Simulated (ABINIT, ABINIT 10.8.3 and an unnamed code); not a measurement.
# Do two plane-wave codes agree on NaHO (Cmcm)?

Aim: repeat a many-body step on NaHO (Cmcm) in a second program.

Main program and level: ABINIT 10.8.3 and the unnamed code; LDA and many-body steps on it, plane waves.

## Step 1: The starting structure

It takes space group Cmcm (No. 63, orthorhombic). The conventional cell has a = 3.369 Å, b = 10.903 Å, c = 3.353 Å, α = 90.00°, β = 90.00°, γ = 90.00°. Nearest to Na lie 5 O at 2.28 to 2.40 Å. Nearest to H lie 1 O at 0.97 Å. Nearest to O lie 1 H at 0.97 Å and 5 Na at 2.28 to 2.40 Å. Farther neighbours and most contacts between anions are not listed.

The cell and positions are those that the Materials Project relaxed with its own functionals (PBE, PBE+U or r2SCAN), kept fixed.

## Step 2: Empty states on the mesh, 4×4×4 mesh, 207 bands

This step: ABINIT 10.8.3; DFT, LDA, plane waves, norm-conserving pseudopotentials.

The sums over transitions need many empty states on a uniform mesh; this step solves for them.

Input file run.abi:

```
acell 3*1.0 Angstrom
rprim 
  1.684293693600 -5.451258420600 0.000000000000
  1.684293693600 5.451258420600 0.000000000000
  0.000000000000 0.000000000000 3.353144600000
ntypat 3
znucl 11 1 8
natom 6
typat 1 1 2 2 3 3
xred 
  0.339311000000 0.660689000000 0.250000000000
  0.660689000000 0.339311000000 0.750000000000
  0.041956340000 0.958043660000 0.250000000000
  0.958043660000 0.041956340000 0.750000000000
  0.869525650000 0.130474350000 0.750000000000
  0.130474350000 0.869525650000 0.250000000000
pp_dirpath "pseudos"
pseudos "Na.upf, H.upf, O.upf"
ecut 38
ngkpt 4 4 4
nshiftk 1
shiftk 0 0 0
kptopt 1
chksymbreak 0
irdden 1
istwfk *1
nband 207
prtvol 0
optdriver 6
gwr_task "HDIAGO"
paral_kgb 0
occopt 1
indata_prefix "in"
outdata_prefix "out"
tmpdata_prefix "tmp"
```

Launch:

```bash
> OMP_NUM_THREADS=1 mpirun -n 8 abinit run.abi > log
```

The program printed:

```text
.Version 10.8.3 of ABINIT. v10.8.2 released Aug 2026.

 Symmetries : space group Cm c m (# 63); Bravais oC (1-face-center ortho.)
[... echo of the input left out ...]
== DATASET  1 ==================================================================
-   mpi_nproc: 8, omp_nthreads: 1 (-1 if OMP is not activated)

--- !DatasetInfo
iteration_state: {dtset: 1, }
dimensions: {natom: 6, nkpt: 21, mband: 207, nsppol: 1, nspinor: 1, nspden: 1, mpw: 4672, }
cutoff_energies: {ecut:  38.0, pawecutdg:  -1.0, }
[...]
Direct band gap semiconductor
 Fundamental gap:     2.901 (eV)
   VBM:    -0.368 (eV) at k: [ 0.0000E+00,  0.0000E+00,  0.0000E+00]
   CBM:     2.532 (eV) at k: [ 0.0000E+00,  0.0000E+00,  0.0000E+00]
 Direct gap:         2.901 (eV) at k: [ 0.0000E+00,  0.0000E+00,  0.0000E+00]

== END DATASET(S) ==============================================================
================================================================================

 -outvars: echo values of variables after computation  --------
           etotal      0.0000000000E+00
            nband         207
             nkpt          21
          spgroup          63
 [... the other variables as echoed above ...]

 Calculation completed.
```

It took 85 s on 8 MPI ranks of AMD EPYC 9R45, shared host; peak memory 9.8 GiB; 11 min of CPU time.

Numbers from this step:

| Item | Value |
| --- | --- |
| gap | 2.901 eV |
| k of the valence top | 0, 0, 0 |
| k of the conduction bottom | 0, 0, 0 |
| least direct gap | 2.901 eV |
| k points computed | 21 |
| lowest point of the top converged band, above the valence top | 111.7697 eV |

On this mesh the gap is 2.901 eV.

The density comes from a self-consistent run that is not shown.

## Step 3: Screening, 4×4×4 mesh, 90 bands, screening to 141.5 eV

The RPA dielectric matrix is built and inverted for each q.

This step: RPA screening on LDA, plane waves, norm-conserving pseudopotentials.

Edit run.abi of step 2 so:

```diff
@@ -24,10 +24,11 @@
 chksymbreak 0
-irdden 1
 istwfk *1
-nband 207
-prtvol 0
-optdriver 6
-gwr_task "HDIAGO"
-paral_kgb 0
 occopt 1
+irdwfk 1
+optdriver 3
+nband 90
+ecuteps 5.2
+inclvkb 2
+awtr 1
+symchi 1
 indata_prefix "in"
@@ -35 +36,2 @@
 tmpdata_prefix "tmp"
+fftgw 31
```

The program printed:

```text
.Version 10.8.3 of ABINIT. v10.8.2 released Aug 2026.

 Symmetries : space group Cm c m (# 63); Bravais oC (1-face-center ortho.)
[... echo of the input left out ...]
== DATASET  1 ==================================================================
-   mpi_nproc: 8, omp_nthreads: 1 (-1 if OMP is not activated)

--- !DatasetInfo
iteration_state: {dtset: 1, }
dimensions: {natom: 6, nkpt: 21, mband: 90, nsppol: 1, nspinor: 1, nspden: 1, mpw: 4672, }
cutoff_energies: {ecut:  38.0, pawecutdg:  -1.0, }
electrons: {nelect:   3.20000000E+01, charge:   0.00000000E+00, occopt:   1.00000000E+00, tsmear:   1.00000000E-02, }

 SCREENING: Calculation of the susceptibility and dielectric matrices

 Based on a program developped by R.W. Godby, V. Olevano, G. Onida, and L. Reining.
 Incorporated in ABINIT by V. Olevano, G.-M. Rignanese, and M. Torrent.
.Using double precision arithmetic ; gwpc =  8

[... cell and pseudopotentials left out ...]
--------------------------------------------------------------------------------

 ==== K-mesh for the wavefunctions ====
 Number of points in the irreducible wedge :    21
[... list of points left out ...]
 Together with  8 symmetry operations and time-reversal symmetry
 yields    64 points in the full Brillouin Zone.

 ==== Q-mesh for the screening function ====
 Number of points in the irreducible wedge :    21
[... list of points left out ...]
 Together with  8 symmetry operations and time-reversal symmetry
 yields    64 points in the full Brillouin Zone.

 setmesh: FFT mesh size selected  =    36x   36x   36
          total number of points  =        46656

 vcoul_init : cutoff-mode = AUXILIARY_FUNCTION
 q-points for optical limit:   1
     1)      0.000010    0.000020    0.000030

- screening: taking advantage of time-reversal symmetry
- Maximum band index for partially occupied states nbvw = 16
- Remaining bands to be divided among processors   nbcw = 74
- Number of bands treated by each node ~9

 Number of electrons calculated from density =   32.0000; Expected =   32.0000
 average of density, n =  0.077012
 r_s =    1.4581
 omega_plasma =   26.7691 [eV]

 calculating chi0 at frequencies [eV] :
  1    0.000000E+00    0.000000E+00
  2    0.000000E+00    2.676911E+01

--------------------------------------------------------------------------------
  q-point number  1        q = ( 0.000000, 0.000000, 0.000000) [r.l.u.]
--------------------------------------------------------------------------------
[... chi0 elements left out ...]
 For q-point:  0.000010 0.000020 0.000030
  dielectric constant =   2.4495
  dielectric constant without local fields =   2.6193

  Average fulfillment of the sum rule on Im[epsilon] for q-point    1 :     47.31  [%]
[... wings left out ...]
  q-point number  2        q = ( 0.250000, 0.000000, 0.000000) [r.l.u.]
--------------------------------------------------------------------------------
[... chi0 elements left out ...]
  Average fulfillment of the sum rule on Im[epsilon] for q-point    2 :     55.35  [%]

 [... 19 further q-points ...]
```

The job ended after 44 s (8 MPI ranks; peak memory 4.1 GiB).

This step gave:

```
ε∞ with local fields, on this mesh, along the program's q direction : 2.450
the same without local fields                                       : 2.619
plasma frequency                                                    : 26.77 eV
plane waves in the screening matrix                                 : 243
```

Local fields lower ε∞ by 6 %. On a Γ-centred mesh this coarse the value itself is usually too large, while a short band sum pulls it down.

## Step 4: ABINIT, norm-conserving, Godby-Needs plasmon pole

The self-energy is evaluated for the states that the input lists, and the levels follow from it, in one-shot runs by the linearised quasiparticle equation.

This step: G0W0 on LDA, plane waves, norm-conserving pseudopotentials.

Edit run.abi of step 3 so:

```diff
@@ -27,8 +27,15 @@
 irdwfk 1
-optdriver 3
+optdriver 4
 nband 90
+gwcalctyp 0
+ecutsigx 38
+symsigma 1
+nkptgw 1
+kptgw 
+  0.0000000000 0.0000000000 0.0000000000
+bdgw 
+  15 18
 ecuteps 5.2
-inclvkb 2
-awtr 1
-symchi 1
+irdscr 1
+ppmodel 1
 indata_prefix "in"
```

The program printed:

```text
.Version 10.8.3 of ABINIT. v10.8.2 released Aug 2026.

 Symmetries : space group Cm c m (# 63); Bravais oC (1-face-center ortho.)
[... echo of the input left out ...]
== DATASET  1 ==================================================================
-   mpi_nproc: 8, omp_nthreads: 1 (-1 if OMP is not activated)

--- !DatasetInfo
iteration_state: {dtset: 1, }
dimensions: {natom: 6, nkpt: 21, mband: 90, nsppol: 1, nspinor: 1, nspden: 1, mpw: 4672, }
cutoff_energies: {ecut:  38.0, pawecutdg:  -1.0, }
electrons: {nelect:   3.20000000E+01, charge:   0.00000000E+00, occopt:   1.00000000E+00, tsmear:   1.00000000E-02, }

 SIGMA: Calculation of the GW corrections

 Based on a program developped by R.W. Godby, V. Olevano, G. Onida, and L. Reining.
 Incorporated in ABINIT by V. Olevano, G.-M. Rignanese, and M. Torrent.
.Using double precision arithmetic ; gwpc =  8

[... cell and pseudopotentials left out ...]
--------------------------------------------------------------------------------

 ==== K-mesh for the wavefunctions ====
 Number of points in the irreducible wedge :    21
[... list of points left out ...]
 Together with  8 symmetry operations and time-reversal symmetry
 yields    64 points in the full Brillouin Zone.

 ==== Q-mesh for screening function ====
 Number of points in the irreducible wedge :    21
[... list of points left out ...]
 Together with  8 symmetry operations and time-reversal symmetry
 yields    64 points in the full Brillouin Zone.

 vcoul_init : cutoff-mode = AUXILIARY_FUNCTION
 q-points for optical limit:   1
     1)      0.000010    0.000020    0.000030
 setmesh: FFT mesh size selected  =    36x   36x   36
          total number of points  =        46656

 Number of electrons calculated from density =   32.0000; Expected =   32.0000
 average of density, n =  0.077012
 r_s =    1.4581
 omega_plasma =   26.7691 [eV]

 === KS Band Gaps ===
  >>>> For spin  1
   Minimum direct gap =   2.9007 [eV], located at k-point      :   0.0000  0.0000  0.0000
   Fundamental gap    =   2.9007 [eV], Top of valence bands at :   0.0000  0.0000  0.0000
                                       Bottom of conduction at :   0.0000  0.0000  0.0000
 SIGMA fundamental parameters:
 PLASMON POLE MODEL  1
 number of plane-waves for SigmaX                 4649
 number of plane-waves for SigmaC and W            243
 number of plane-waves for wavefunctions          4649
 number of bands                                    90
 number of independent spin polarizations            1
 number of spinorial components                      1
 number of k-points in IBZ                          21
 number of q-points in IBZ                          21
 number of symmetry operations                       8
 number of k-points in BZ                           64
 number of q-points in BZ                           64
 number of frequencies for dSigma/dE                 9
 frequency step for dSigma/dE [eV]                0.25
 number of omega for Sigma on real axis              0
 max omega for Sigma on real axis  [eV]           0.00
 zcut for avoiding poles [eV]                     0.10

 EPSILON^-1 parameters (SCR file):
 dimension of the eps^-1 matrix on file            243
 dimension of the eps^-1 matrix used               243
 number of plane-waves for wavefunctions          4649
 number of bands                                    90
 number of q-points in IBZ                          21
 number of frequencies                               2
 number of real frequencies                          1
 number of imag frequencies                          1

 matrix elements of self-energy operator (all in [eV])

 Perturbative Calculation

--- !SelfEnergy_ee
iteration_state: {dtset: 1, }
kpoint     : [   0.000,    0.000,    0.000, ]
spin       : 1
KS_gap     :    2.901
QP_gap     :    5.848
Delta_QP_KS:    2.947
data: !SigmaeeData |
     Band     E0 <VxcDFT>   SigX SigC(E0)      Z dSigC/dE  Sig(E)    E-E0       E
       15  -0.572 -18.965 -25.232   4.320   0.789  -0.267 -20.502  -1.537  -2.109
       16  -0.368 -19.236 -25.341   4.272   0.789  -0.267 -20.683  -1.447  -1.815
       17   2.532 -10.210  -5.699  -2.775   0.864  -0.157  -8.710   1.500   4.032
       18   8.191  -9.728  -4.407  -3.199   0.868  -0.152  -7.885   1.842  10.034

== END DATASET(S) ==============================================================
================================================================================

 -outvars: echo values of variables after computation  --------
           etotal      0.0000000000E+00
            nband          90
             nkpt          21
          spgroup          63
 [... the other variables as echoed above ...]

 Calculation completed.
```

It took 4.2 s on 8 MPI ranks; peak memory 2.2 GiB.

This step gave:

```yaml
g0w0_gap_on_the_points_computed: 5.847 eV
starting_gap_on_the_mesh: 2.901 eV
k_of_the_valence_top: 0, 0, 0
k_of_the_conduction_bottom: 0, 0, 0
z_at_the_valence_top: 0.789
z_at_the_conduction_bottom: 0.864
least_direct_g0w0_gap_on_the_computed_points: 5.847 eV
```

The gap on the mesh goes from 2.90 eV to 5.85 eV, a correction of +2.95 eV.

## Step 5: Screening, 4×4×4 mesh, 90 bands, screening to 141.5 eV

This step: RPA screening on LDA, plane waves, norm-conserving pseudopotentials.

Edit run.abi of step 4 so:

```diff
@@ -27,15 +27,14 @@
 irdwfk 1
-optdriver 4
+optdriver 3
 nband 90
-gwcalctyp 0
-ecutsigx 38
-symsigma 1
-nkptgw 1
-kptgw 
-  0.0000000000 0.0000000000 0.0000000000
-bdgw 
-  15 18
 ecuteps 5.2
-irdscr 1
-ppmodel 1
+inclvkb 2
+awtr 1
+symchi 1
+gwcalctyp 2
+nfreqre 16
+freqremax 40 eV
+nfreqim 8
+spmeth 1
+nomegasf 120
 indata_prefix "in"
```

The program printed:

```text
.Version 10.8.3 of ABINIT. v10.8.2 released Aug 2026.

 Symmetries : space group Cm c m (# 63); Bravais oC (1-face-center ortho.)
[... echo of the input left out ...]
== DATASET  1 ==================================================================
-   mpi_nproc: 8, omp_nthreads: 1 (-1 if OMP is not activated)

--- !DatasetInfo
iteration_state: {dtset: 1, }
dimensions: {natom: 6, nkpt: 21, mband: 90, nsppol: 1, nspinor: 1, nspden: 1, mpw: 4672, }
cutoff_energies: {ecut:  38.0, pawecutdg:  -1.0, }
electrons: {nelect:   3.20000000E+01, charge:   0.00000000E+00, occopt:   1.00000000E+00, tsmear:   1.00000000E-02, }

 SCREENING: Calculation of the susceptibility and dielectric matrices

 Based on a program developped by R.W. Godby, V. Olevano, G. Onida, and L. Reining.
 Incorporated in ABINIT by V. Olevano, G.-M. Rignanese, and M. Torrent.
.Using double precision arithmetic ; gwpc =  8

[... cell and pseudopotentials left out ...]
--------------------------------------------------------------------------------

 ==== K-mesh for the wavefunctions ====
 Number of points in the irreducible wedge :    21
[... list of points left out ...]
 Together with  8 symmetry operations and time-reversal symmetry
 yields    64 points in the full Brillouin Zone.

 ==== Q-mesh for the screening function ====
 Number of points in the irreducible wedge :    21
[... list of points left out ...]
 Together with  8 symmetry operations and time-reversal symmetry
 yields    64 points in the full Brillouin Zone.

 setmesh: FFT mesh size selected  =    36x   36x   36
          total number of points  =        46656

 vcoul_init : cutoff-mode = AUXILIARY_FUNCTION
 q-points for optical limit:   1
     1)      0.000010    0.000020    0.000030

- screening: taking advantage of time-reversal symmetry
- Maximum band index for partially occupied states nbvw = 16
- Remaining bands to be divided among processors   nbcw = 74
- Number of bands treated by each node ~9

 Number of electrons calculated from density =   32.0000; Expected =   32.0000
 average of density, n =  0.077012
 r_s =    1.4581
 omega_plasma =   26.7691 [eV]

 calculating chi0 at frequencies [eV] :
  1    0.000000E+00    0.000000E+00
  2    2.666667E+00    0.000000E+00
  3    5.333333E+00    0.000000E+00
[...]
23    0.000000E+00    6.817625E+01
 24    0.000000E+00    9.599290E+01

--------------------------------------------------------------------------------
  q-point number  1        q = ( 0.000000, 0.000000, 0.000000) [r.l.u.]
--------------------------------------------------------------------------------
[... chi0 elements left out ...]
  [... further frequencies ...]

 No. of calculated frequencies >  15, stop printing
 For q-point:  0.000010 0.000020 0.000030
  dielectric constant =   2.4630
  dielectric constant without local fields =   2.6341

  Average fulfillment of the sum rule on Im[epsilon] for q-point    1 :     47.31  [%]
[... wings left out ...]
  q-point number  2        q = ( 0.250000, 0.000000, 0.000000) [r.l.u.]
--------------------------------------------------------------------------------
[... chi0 elements left out ...]
  [... further frequencies ...]

 No. of calculated frequencies >  15, stop printing
  Average fulfillment of the sum rule on Im[epsilon] for q-point    2 :     55.36  [%]

 [... 19 further q-points ...]
```

It took 69 s on 8 MPI ranks; peak memory 4.8 GiB; 9.1 min of CPU time.

This step gave:

```
ε∞ with local fields, on this mesh, along the program's q direction : 2.463
the same without local fields                                       : 2.634
plasma frequency                                                    : 26.77 eV
plane waves in the screening matrix                                 : 243
```

(Part 1 of 2 ends here.)

[Paths, hosts, dates, memory and timing lines, banners, echoed tables and standing remarks are left out of the program output.]

[Logs are printed without paths, hosts, clocks, repeated set-up lines and the standing remarks that a program may print on its own settings, such as how far it seeks lower states.]

[Runs of the session that timed out or met a known fault of the program may be left out.]

[Hosts, paths, dates, database ids (printed as entryN), source tags and the programs' standing remarks are cut or masked in the printed files.]

[G0W0 gaps are taken among the corrected bands and points alone; a level outside them can change the order at an edge.]

[Where the unnamed code stands beside ABINIT at settings called matched, ABINIT's density can come from a denser mesh and the files from another edition; pairs whose starting gaps differed by over 0.03 eV were left out, so agreement reads better than it is.]
